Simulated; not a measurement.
# NbRh (P4/mmm): phonons along a line and the smearing

Aim: see how the phonons of NbRh (P4/mmm) along the first symmetry line respond to the electronic smearing. The first relaxation steps of the session are not shown, so no cell shown is the starting entry, unless a step says so.

Main program and level: unnamed code; DFT PBEsol, scalar-relativistic, plane waves, PAW; PAW set soft_1.

This is a report of a sequence of runs, with most program output left out.

### 1. The cell after earlier relaxation steps

The structure is tetragonal, space group P4/mmm (No. 123). Conventional cell: a = 2.827 Å, b = 2.827 Å, c = 3.834 Å, α = 90.00°, β = 90.00°, γ = 90.00°. Nearest to Nb lie 8 Rh at 2.77 Å and 4 Nb at 2.83 Å. Rh has 8 Nb at 2.77 Å and 4 Rh at 2.83 Å nearest. Farther neighbours are not listed.

### 2. Tight relaxation

Phonons are second derivatives about the minimum, so the remaining forces must be small: the thresholds are tightened. Earlier relaxation steps are not shown.

input.yaml reads:

```yaml
crystal:
  lattice:
    - [2.8267969897, 0.0, 0.0]
    - [0.0, 2.8267969897, 0.0]
    - [0.0, 0.0, 3.8339906808]
  atoms:
    - { symbol: Nb, position: [0.0, 0.0, 0.0] }
    - { symbol: Rh, position: [0.5, 0.5, 0.5] }
kpoints:
  mp_grid: { grid: [10, 10, 8] }
hamiltonian:
  xc: pbesol
  pseudopotentials: { kind: paw, paw: { folder: soft_1 }, xc_functional: pbe }
scf:
  occupations: { method: methfessel_paxton, width: 0.2 }
output:
  forces: true
  stress: true
  eigenvalues: true
relax:
  adjacent_minimum: "off"
  f_tol: 0.001
  max_steps: 60
  cell: { stress_tol: 0.01 }
```

Command:

```console
$ dft run input.yaml --threads 4 --pin off --max-ram 12288MiB --backend cpu --events-out ev --progress --plain --runs-dir out
```

It took 3.4 s on 4 threads of Arm Neoverse V2, shared host; peak memory 0.37 GiB.

Little changed from the start: no atom moved by 0.005 Å and no cell edge by 0.1 %.

This step gave:

* pressure: -0.005627 GPa
* volume per atom: 15.32 Å³/atom
* metallic on mesh: yes
* gap on the k-mesh: 0 eV

The largest force is now zero by symmetry and the largest stress component 0.0060 GPa, small enough for phonons.

### 3. Wavevectors along a line: Fermi–Dirac smearing of 0.1 eV

Each wavevector is solved by itself, so no interpolation smooths a dip of the branch.

input.yaml reads:

```yaml
crystal:
  lattice:
    - [2.8276267527, 0.0, 0.0]
    - [0.0, 2.8276267527, 0.0]
    - [0.0, 0.0, 3.8316301533]
  atoms:
    - { symbol: Nb, position: [0.0, 0.0, 0.0] }
    - { symbol: Rh, position: [0.5, 0.5, 0.5] }
kpoints:
  mp_grid: { grid: [20, 20, 12] }
hamiltonian:
  xc: pbesol
  pseudopotentials: { kind: paw, paw: { folder: soft_1 }, xc_functional: pbe }
scf:
  occupations: { method: fermi_dirac, width: 0.1 }
output:
  eigenvalues: true
phonons:
  method: dfpt
  qpoints: [[0, 0, 0], [0.0, 0.25, 0.0], [0.0, 0.5, 0.0]]
```

Run time: 2.7 min. Hardware: 4 threads; peak memory 2.4 GiB; 10 min of CPU time.

Each wavevector solved by linear response. Frequency against |q| along the line:

```tsv
|q| along the line (Å⁻¹)	mode 1 (cm⁻¹)	mode 2 (cm⁻¹)	mode 3 (cm⁻¹)	mode 4 (cm⁻¹)	mode 5 (cm⁻¹)	mode 6 (cm⁻¹)
0.000	0	0	0	156	156	221
0.555	54.0	89.9	140	149	172	199
1.111	95.7	132	152	158	199	259
```

### 4. Phonons along a line: Fermi–Dirac smearing of 0.25 eV

The smearing blurs the Fermi surface that screens the phonons; a Fermi–Dirac width is an electronic temperature.

Changes to input.yaml since step 3:

```diff
@@ -14,3 +14,3 @@
 scf:
-  occupations: { method: fermi_dirac, width: 0.1 }
+  occupations: { method: fermi_dirac, width: 0.25 }
 output:
```

Wider smearing eases the sum over k-points of a metal but moves the result away from its zero-temperature value.

Elapsed: 3 min, on 4 threads; peak memory 2.5 GiB; 11 min of CPU time.

Each wavevector solved by linear response. Table of frequency by |q| along the line:

```tsv
|q| along the line (Å⁻¹)	mode 1 (cm⁻¹)	mode 2 (cm⁻¹)	mode 3 (cm⁻¹)	mode 4 (cm⁻¹)	mode 5 (cm⁻¹)	mode 6 (cm⁻¹)
0.000	0	0	0	155	155	214
0.555	53.5	89.9	148	149	174	197
1.111	92.0	127	151	158	198	254
```

Against step 3 (now smearing width 0.25 eV), the free energy moves by -73.3 meV an atom.

### 5. Phonons along a line: Fermi–Dirac smearing of 0.04 eV

Changes to input.yaml since step 4:

```diff
@@ -14,3 +14,3 @@
 scf:
-  occupations: { method: fermi_dirac, width: 0.25 }
+  occupations: { method: fermi_dirac, width: 0.04 }
 output:
```

Narrower smearing comes nearer the zero-temperature value but asks more of the mesh.

Wall time 2.7 min (4 threads); peak memory 2.4 GiB.

Each wavevector solved by linear response. Table of frequency by |q| along the line:

```tsv
|q| along the line (Å⁻¹)	mode 1 (cm⁻¹)	mode 2 (cm⁻¹)	mode 3 (cm⁻¹)	mode 4 (cm⁻¹)	mode 5 (cm⁻¹)	mode 6 (cm⁻¹)
0.000	0	0	0	154	154	222
0.555	53.3	89.4	139	148	171	198
1.111	93.0	133	152	157	201	261
```

Against step 3 (now smearing width 0.04 eV), the free energy moves by +11.4 meV an atom.

### 6. Phonons along a line: Methfessel–Paxton smearing of 0.2 eV

Changes to input.yaml since step 5:

```diff
@@ -14,3 +14,3 @@
 scf:
-  occupations: { method: fermi_dirac, width: 0.04 }
+  occupations: { method: methfessel_paxton, width: 0.2 }
 output:
```

Wall time 2.8 min (4 threads); peak memory 2.6 GiB; 11 min of CPU time.

Each wavevector solved by linear response. Table of frequency by |q| along the line:

```tsv
|q| along the line (Å⁻¹)	mode 1 (cm⁻¹)	mode 2 (cm⁻¹)	mode 3 (cm⁻¹)	mode 4 (cm⁻¹)	mode 5 (cm⁻¹)	mode 6 (cm⁻¹)
0.000	0	0	0	154	154	222
0.555	53.5	89.5	137	148	170	198
1.111	95.2	133	153	157	201	261
```

Against step 3 (now occupations Methfessel-Paxton and smearing width 0.2 eV), the free energy moves by +13.7 meV an atom.

### 7. Smearing and the soft branch

The lowest frequency by |q| along the line:

```tsv
|q| along the line (Å⁻¹)	fermi dirac 0.1 eV, k 20x20x12 (cm⁻¹)	fermi dirac 0.25 eV, k 20x20x12 (cm⁻¹)	fermi dirac 0.04 eV, k 20x20x12 (cm⁻¹)	methfessel paxton 0.2 eV, k 20x20x12 (cm⁻¹)
0.000	0	0	0	0
0.555	54.0	53.5	53.3	53.5
1.111	95.7	92.0	93.0	95.2
```

### 8. What came out

| Item | Value |
| --- | --- |
| phonon run of the rows without a label of their own | PBEsol, k 20×20×12 |
| lowest branch at the last solved point, Fermi–Dirac 0.1 eV | 95.7 cm⁻¹ at \|q\| = 1.11 Å⁻¹ |
| lowest branch at the last solved point, Fermi–Dirac 0.25 eV | 92.0 cm⁻¹ at \|q\| = 1.11 Å⁻¹ |
| lowest branch at the last solved point, Fermi–Dirac 0.04 eV | 93.0 cm⁻¹ at \|q\| = 1.11 Å⁻¹ |
| lowest branch at the last solved point, Methfessel–Paxton 0.2 eV | 95.2 cm⁻¹ at \|q\| = 1.11 Å⁻¹ |

What this shows: No branch softens by more than 4 % of the top frequency as the smearing narrows, so no anomaly that hangs on the smearing shows at these points. The line holds 3 wavevectors, so a narrow dip between them would be missed. Between Fermi–Dirac 0.25 eV and Fermi–Dirac 0.04 eV the largest change, with modes counted by rank of frequency, is in mode 3 at |q| = 0.555 Å⁻¹, from 148 to 139 cm⁻¹. Where branches cross, a count by rank can hide a softening. At the narrowest width the k mesh may not resolve the Fermi surface, so part of the change can be mesh noise. The PAW files were made for PBE; under other functionals the run regenerates their frozen core.

[Logs are printed without paths, hosts, clocks, repeated set-up lines and the standing remarks that a program may print on its own settings, such as how far it seeks lower states.]

[Hosts, paths, dates, database ids (printed as entryN), source tags and the programs' standing remarks are cut or masked in the printed files.]
